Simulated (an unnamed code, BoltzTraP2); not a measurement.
# Strain and the band edges of MgI2

What does a small strain do to the gap and valleys of MgI2?

Program: the unnamed code. Level of theory: DFT LDA, scalar-relativistic, plane waves, PAW. Results are calculated unless marked as measured.

Report form: the programs' logs are mostly left out.

The database entry behind the starting cell has ideal inner coordinates that were not refined, so it need not match the best structure at ambient conditions.

## Step 1: Set-up

Symmetry: P-3m1, No. 164, trigonal system. The conventional cell has a = 4.140 Å, b = 4.140 Å, c = 6.880 Å, α = 90.00°, β = 90.00°, γ = 120.00°. Nearest to Mg lie 6 I at 2.94 Å. Nearest to I lie 3 Mg at 2.94 Å. Farther neighbours and most contacts between anions are not listed.

## Step 2: Run at the given cell

The cell keeps its given size, so that the results do not carry the functional's error in volume. The ions relax in it.

input.yaml reads:

```yaml
crystal:
  lattice:
    - [4.14, 0.0, 0.0]
    - [-2.07, 3.585345, 0.0]
    - [0.0, 0.0, 6.88]
  atoms:
    - { symbol: Mg, position: [0.0, 0.0, 0.0] }
    - { symbol: I, position: [0.333333, 0.666667, 0.25] }
    - { symbol: I, position: [0.666667, 0.333333, 0.75] }
kpoints:
  mp_grid: { grid: [6, 6, 4] }
hamiltonian:
  xc: lda
scf:
  occupations: { method: gaussian, width: 0.02 }
output:
  forces: true
  stress: true
  eigenvalues: true
  populations: true
relax:
  adjacent_minimum: "off"
  f_tol: 0.001
  max_steps: 60
```

Started as:

```console
$ dft run input.yaml --threads 2 --pin off --max-ram 5120MiB --backend cpu --events-out ev --progress --plain --runs-dir out
```

The job ended after 3 s (2 threads of AMD EPYC 9R45, shared host; peak memory 0.45 GiB).

Relaxation path:

```
step  energy less that of the first step (eV)  largest force component (eV/Å)
   1                                   0.0000                          0.3753
   2                                  -0.0183                          0.2437
   3                                  -0.0293                          0.0225
   4                                  -0.0294                          0.0006
   5                                  -0.0294                          0.0007
```

Forces are held to the 12 operations that the run works with; a distortion that breaks them can't arise in this run.

The atoms that moved most (Å):

```
atom     dx     dy      dz  length
  I2  0.000  0.000  -0.077   0.077
  I3  0.000  0.000   0.077   0.077
```

Final coordinates:

```
Mg I
1.0
     4.14000    0.00000    0.00000
    -2.07000    3.58535    0.00000
     0.00000    0.00000    6.88000
Mg I
1 2
Direct
  0.00000 0.00000 0.00000
  0.33333 0.66667 0.23882
  0.66667 0.33333 0.76118
```

Numbers from this step:

```
free energy                         : -16616.5202 eV
pressure                            : -0.9123 GPa
energy per atom                     : -5538.8401 eV
volume per atom                     : 34.04 Å³
VBM k                               : 0, 0, 0
CBM k                               : 0, -0.5, 0.25
gap on the ground-state mesh        : 3.402 eV
direct gap on the ground-state mesh : 3.508 eV
```

The relaxation ends 9.8 meV an atom lower, with a largest force component of 6.7e-4 eV/Å.

## Step 3: Curvature at the band edges

The curvature is taken from levels at small steps around each extremum, in 13 directions and at two step lengths.

input.yaml reads:

```yaml
crystal:
  lattice:
    - [4.1399999009, 0.0, 0.0]
    - [-2.0699999504, 3.5853450858, 0.0]
    - [0.0, 0.0, 6.88]
  atoms:
    - { symbol: Mg, position: [0.0, 0.0, 0.0] }
    - { symbol: I, position: [0.3333333333, 0.6666666667, 0.2388216025] }
    - { symbol: I, position: [0.6666666667, 0.3333333333, 0.7611783975] }
kpoints:
  mp_grid: { grid: [6, 6, 4] }
hamiltonian:
  xc: lda
scf:
  occupations: { method: gaussian, width: 0.01 }
  n_extra_bands: 9
output:
  eigenvalues: true
  eigenstates:
    kpoints:
      - [0.0, -0.529256379, 0.315943387]
      - [0.005271212, -0.531891985, 0.315943387]
      - [0.0, -0.524691376, 0.315943387]
      - [0.0, -0.529256379, 0.324703275]
      - [0.003727309, -0.52789209, 0.315943387]
      - [0.003727309, -0.534347979, 0.315943387]
      - [0.003727309, -0.531120034, 0.322137564]
      - [0.003727309, -0.531120034, 0.309749211]
      [... 204 more points cut here ...]
checkpoint:
  read: start.run
  write: ck
  compress: false
  write_wavefunctions: false
  write_every: 100000
```

It took 4.2 s on 2 threads; peak memory 0.59 GiB; 8.2 s of CPU time.

This step gave:

- gap: 3.374 eV
- least direct gap at the extrema: 3.508 eV

Principal masses from central differences at 0.008 and 0.03 1/Å; none where several bands meet, where no mass tensor could be fitted or where the gap at the point is too small for a parabola. Band extrema:

| band | point | k1 | k2 | k3 | valleys in the zone | degeneracy | E - E_VBM (eV) | direct gap there (eV) | m1 (m_e) | m2 (m_e) | m3 (m_e) | DOS mass of one valley (m_e) | conductivity mass (m_e) | non-parabolicity (1/eV) |
| --- | --- | --- | --- | --- | --- | --- | --- | --- | --- | --- | --- | --- | --- | --- |
| conduction | (0,0.47,0.32) | 0 | 0.4707 | 0.3159 | 6 | 1 | 3.374 | 3.995 | 0.256 | 0.665 | 0.958 | 0.547 | 0.465 | - |
| conduction | Γ | 0 | 0 | 0 | 1 | 1 | 3.508 | 3.508 | 0.208 | 0.208 | 0.267 | 0.226 | 0.224 | - |
| conduction | K | 0.3333 | 0.3333 | 0 | 2 | 1 | 3.833 | 5.061 | 0.438 | 0.866 | 0.866 | 0.69 | 0.653 | - |
| valence | Γ | 0 | 0 | 0 | 1 | 1 | 0 | 3.508 | 0.23 | 6.65 | 6.69 | 2.17 | 0.645 | - |

The refined gap is 3.374 eV, 27 meV under the value on the ground-state mesh, which misses an extremum. Spin–orbit coupling is left out, and with these heavy atoms it can move the edges and change the masses.

## Step 4: Strained cell: uniform, +0.5 %

Uniform scaling of the cell gives the volume potentials and the stiffness against it.

The cell differs from the one that the last finished run ended in (a 4.140 → 4.161 Å, b 4.140 → 4.161 Å, c 6.880 → 6.914 Å).

input.yaml reads:

```yaml
crystal:
  lattice:
    - [4.1606999004, 0.0, 0.0]
    - [-2.0803499502, 3.6032718113, 0.0]
    - [0.0, 0.0, 6.9144]
  atoms:
    - { symbol: Mg, position: [0.0, 0.0, 0.0] }
    - { symbol: I, position: [0.3333333333, 0.6666666667, 0.2388216025] }
    - { symbol: I, position: [0.6666666667, 0.3333333333, 0.7611783975] }
kpoints:
  mp_grid: { grid: [6, 6, 4] }
hamiltonian:
  xc: lda
scf:
  occupations: { method: gaussian, width: 0.01 }
  n_extra_bands: 6
output:
  forces: true
  stress: true
  eigenvalues: true
  eigenstates:
    kpoints:
      - [-0.470743621, 0.470743621, -0.315943387]
      - [0.0, -0.470743621, -0.315943387]
      - [-0.470743621, 0.0, 0.315943387]
      - [0.0, 0.0, 0.0]
      - [0.333333333, 0.333333333, 0.0]
      - [0.0, 0.0, 0.0]
  write_potential: true
  volumetric_format: npy
relax:
  adjacent_minimum: "off"
  f_tol: 0.002
  max_steps: 30
```

Run time: 2.6 s. Hardware: 2 threads; peak memory 0.45 GiB.

Step by step:

| step | energy less that of the first step (eV) | largest force component (eV/Å) |
| --- | --- | --- |
| 1 | 0.0000 | 0.0731 |
| 2 | -0.0006 | 0.0519 |
| 3 | -0.0011 | 0.0010 |
| 4 | -0.0011 | 0.0010 |

Forces are held to the 12 operations that the run works with; a distortion that breaks them can't arise in this run.

The atoms that moved most (Å):

| atom | dx | dy | dz | length |
| --- | --- | --- | --- | --- |
| I3 | 0.000 | 0.000 | 0.015 | 0.015 |
| I2 | 0.000 | 0.000 | -0.015 | 0.015 |

The relaxed structure:

```
Mg I
1.0
     4.16070    0.00000    0.00000
    -2.08035    3.60327    0.00000
     0.00000    0.00000    6.91440
Mg I
1 2
Direct
  0.00000 0.00000 0.00000
  0.33333 0.66667 0.23671
  0.66667 0.33333 0.76329
```

From the run's Fermi level; bands 1 to 22 are filled. Levels at the listed points:

| k1 | k2 | k3 | band 20 (eV) | band 21 (eV) | band 22 (eV) | band 23 (eV) | band 24 (eV) | band 25 (eV) |
| --- | --- | --- | --- | --- | --- | --- | --- | --- |
| -0.4707 | 0.4707 | -0.3159 | -3.034 | -2.429 | -2.312 | 1.675 | 3.364 | 4.238 |
| 0 | -0.4707 | -0.3159 | -3.034 | -2.429 | -2.312 | 1.675 | 3.364 | 4.238 |
| -0.4707 | 0 | 0.3159 | -3.034 | -2.429 | -2.312 | 1.675 | 3.364 | 4.238 |
| 0 | 0 | 0 | -1.805 | -1.805 | -1.698 | 1.768 | 2.882 | 4.872 |
| 0.3333 | 0.3333 | 0 | -3.621 | -2.875 | -2.875 | 2.168 | 5.673 | 5.718 |
| 0 | 0 | 0 | -1.805 | -1.805 | -1.698 | 1.768 | 2.882 | 4.872 |

The pressure is -1.12 GPa.

## Step 5: Strained cell: uniform, -0.5 %

The same strain reversed: the difference of the two runs gives the linear term.

The cell differs from the one that the last finished run ended in (a 4.161 → 4.119 Å, b 4.161 → 4.119 Å, c 6.914 → 6.846 Å).

Edit input.yaml of step 4 so:

```diff
@@ -2,5 +2,5 @@
   lattice:
-    - [4.1606999004, 0.0, 0.0]
-    - [-2.0803499502, 3.6032718113, 0.0]
-    - [0.0, 0.0, 6.9144]
+    - [4.1192999014, 0.0, 0.0]
+    - [-2.0596499507, 3.5674183604, 0.0]
+    - [0.0, 0.0, 6.8456]
   atoms:
```

It took 2.4 s on 2 threads; peak memory 0.44 GiB.

The steps of the relaxation:

| step | energy less that of the first step (eV) | largest force component (eV/Å) |
| --- | --- | --- |
| 1 | 0.0000 | 0.0753 |
| 2 | -0.0004 | 0.0606 |
| 3 | -0.0011 | 0.0011 |
| 4 | -0.0011 | 0.0012 |

The run keeps the 12 symmetry operations that it works with, so distortions that break them were not tested.

The atoms that moved most (Å):

```csv
atom,dx,dy,dz,length
I2,0.000,0.000,0.014,0.014
I3,0.000,0.000,-0.014,0.014
```

The relaxed structure:

```cif
data_structure
_symmetry_space_group_name_H-M 'P 1'
_symmetry_Int_Tables_number 1
_cell_length_a 4.1193
_cell_length_b 4.1193
_cell_length_c 6.8456
_cell_angle_alpha 90.000
_cell_angle_beta 90.000
_cell_angle_gamma 120.000
_cell_volume 100.60
loop_
_atom_site_label
_atom_site_type_symbol
_atom_site_fract_x
_atom_site_fract_y
_atom_site_fract_z
_atom_site_occupancy
Mg1 Mg 0.00000 0.00000 0.00000 1
I2 I 0.33333 0.66667 0.24093 1
I3 I 0.66667 0.33333 0.75907 1
```

From the run's Fermi level; bands 1 to 22 are filled. Levels at the listed points:

| k1 | k2 | k3 | band 20 (eV) | band 21 (eV) | band 22 (eV) | band 23 (eV) | band 24 (eV) | band 25 (eV) |
| --- | --- | --- | --- | --- | --- | --- | --- | --- |
| -0.4707 | 0.4707 | -0.3159 | -3.026 | -2.48 | -2.331 | 1.672 | 3.312 | 4.203 |
| 0 | -0.4707 | -0.3159 | -3.026 | -2.48 | -2.331 | 1.672 | 3.312 | 4.203 |
| -0.4707 | 0 | 0.3159 | -3.026 | -2.48 | -2.331 | 1.672 | 3.312 | 4.203 |
| 0 | 0 | 0 | -1.769 | -1.769 | -1.703 | 1.847 | 2.928 | 4.952 |
| 0.3333 | 0.3333 | 0 | -3.689 | -2.984 | -2.984 | 2.095 | 5.698 | 5.698 |
| 0 | 0 | 0 | -1.769 | -1.769 | -1.703 | 1.847 | 2.928 | 4.952 |

The pressure is -0.69 GPa.

First to last step the energy falls by 0.001 eV; the largest move, 0.014 Å, is that of I2 and 1 other atom alike.

## Step 6: Strained cell: along x, +0.5 %

A stretch along x gives the potentials and stresses for that axis.

The cell differs from the one that the last finished run ended in (a 4.119 → 4.161 Å, b 4.119 → 4.145 Å, c 6.846 → 6.880 Å).

Edit input.yaml of step 5 so:

```diff
@@ -2,5 +2,5 @@
   lattice:
-    - [4.1192999014, 0.0, 0.0]
-    - [-2.0596499507, 3.5674183604, 0.0]
-    - [0.0, 0.0, 6.8456]
+    - [4.1606999004, 0.0, 0.0]
+    - [-2.0803499502, 3.5853450858, 0.0]
+    - [0.0, 0.0, 6.88]
   atoms:
```

Run time: 4.5 s. Hardware: 2 threads; peak memory 0.48 GiB.

Hardly anything moved in the relaxation; the energy changed by under 0.2 meV an atom.

From the run's Fermi level; bands 1 to 22 are filled. Levels at the listed points:

```csv
k1,k2,k3,band 20 (eV),band 21 (eV),band 22 (eV),band 23 (eV),band 24 (eV),band 25 (eV)
-0.4707,0.4707,-0.3159,-3.02,-2.437,-2.307,1.682,3.356,4.24
0,-0.4707,-0.3159,-3.054,-2.439,-2.336,1.661,3.336,4.237
-0.4707,0,0.3159,-3.02,-2.437,-2.307,1.682,3.356,4.24
0,0,0,-1.804,-1.786,-1.685,1.79,2.892,4.87
0.3333,0.3333,0,-3.633,-2.914,-2.901,2.146,5.701,5.722
0,0,0,-1.804,-1.786,-1.685,1.79,2.892,4.87
```

## Step 7: Strained cell: along x, -0.5 %

The opposite sign, so that central differences cancel the even orders.

The cell differs from the one that the last finished run ended in (a 4.161 → 4.119 Å, b 4.145 → 4.135 Å, γ 120.1 → 119.9°).

Edit input.yaml of step 6 so:

```diff
@@ -2,4 +2,4 @@
   lattice:
-    - [4.1606999004, 0.0, 0.0]
-    - [-2.0803499502, 3.5853450858, 0.0]
+    - [4.1192999014, 0.0, 0.0]
+    - [-2.0596499507, 3.5853450858, 0.0]
     - [0.0, 0.0, 6.88]
```

It took 4.3 s on 2 threads; peak memory 0.45 GiB; 8.2 s of CPU time.

No atom moved by 0.005 Å in the relaxation.

From the run's Fermi level; bands 1 to 22 are filled. Levels at the listed points:

| k1 | k2 | k3 | band 20 (eV) | band 21 (eV) | band 22 (eV) | band 23 (eV) | band 24 (eV) | band 25 (eV) |
| --- | --- | --- | --- | --- | --- | --- | --- | --- |
| -0.4707 | 0.4707 | -0.3159 | -3.028 | -2.46 | -2.324 | 1.676 | 3.332 | 4.212 |
| 0 | -0.4707 | -0.3159 | -2.994 | -2.459 | -2.295 | 1.698 | 3.351 | 4.215 |
| -0.4707 | 0 | 0.3159 | -3.028 | -2.46 | -2.324 | 1.676 | 3.332 | 4.212 |
| 0 | 0 | 0 | -1.779 | -1.758 | -1.704 | 1.835 | 2.929 | 4.916 |
| 0.3333 | 0.3333 | 0 | -3.665 | -2.945 | -2.931 | 2.13 | 5.697 | 5.705 |
| 0 | 0 | 0 | -1.779 | -1.758 | -1.704 | 1.835 | 2.929 | 4.916 |

## Step 8: Strained cell: along z, +0.5 %

A stretch along z gives the potentials and stresses for that axis.

The cell differs from the one that the last finished run ended in (a 4.119 → 4.140 Å, c 6.880 → 6.914 Å; other edges change by under 0.2 %).

Edit input.yaml of step 7 so:

```diff
@@ -2,5 +2,5 @@
   lattice:
-    - [4.1192999014, 0.0, 0.0]
-    - [-2.0596499507, 3.5853450858, 0.0]
-    - [0.0, 0.0, 6.88]
+    - [4.1399999009, 0.0, 0.0]
+    - [-2.0699999504, 3.5853450858, 0.0]
+    - [0.0, 0.0, 6.9144]
   atoms:
```

It took 2.5 s on 2 threads; peak memory 0.45 GiB; 4.7 s of CPU time.

From the run's Fermi level; bands 1 to 22 are filled. Levels at the listed points:

```csv
k1,k2,k3,band 20 (eV),band 21 (eV),band 22 (eV),band 23 (eV),band 24 (eV),band 25 (eV)
-0.4707,0.4707,-0.3159,-3.015,-2.447,-2.305,1.687,3.357,4.215
0,-0.4707,-0.3159,-3.015,-2.447,-2.305,1.687,3.357,4.215
-0.4707,0,0.3159,-3.015,-2.447,-2.305,1.687,3.357,4.215
0,0,0,-1.776,-1.776,-1.713,1.817,2.922,4.923
0.3333,0.3333,0,-3.648,-2.901,-2.901,2.158,5.697,5.697
0,0,0,-1.776,-1.776,-1.713,1.817,2.922,4.923
```

## Step 9: Strained cell: along z, -0.5 %

The cell differs from the one that the last finished run ended in (c 6.914 → 6.846 Å).

Edit input.yaml of step 8 so:

```diff
@@ -4,3 +4,3 @@
     - [-2.0699999504, 3.5853450858, 0.0]
-    - [0.0, 0.0, 6.9144]
+    - [0.0, 0.0, 6.8456]
   atoms:
```

Wall time 2.6 s (2 threads); peak memory 0.44 GiB; 4.9 s of CPU time.

(Part 1 of 2 ends here.)

[Launcher and loader lines and one remark on files are left out of these logs.]

[Logs are printed without paths, hosts, clocks, repeated set-up lines and the standing remarks that a program may print on its own settings, such as how far it seeks lower states.]

[Hosts, paths, dates, database ids (printed as entryN), source tags and the programs' standing remarks are cut or masked in the printed files.]
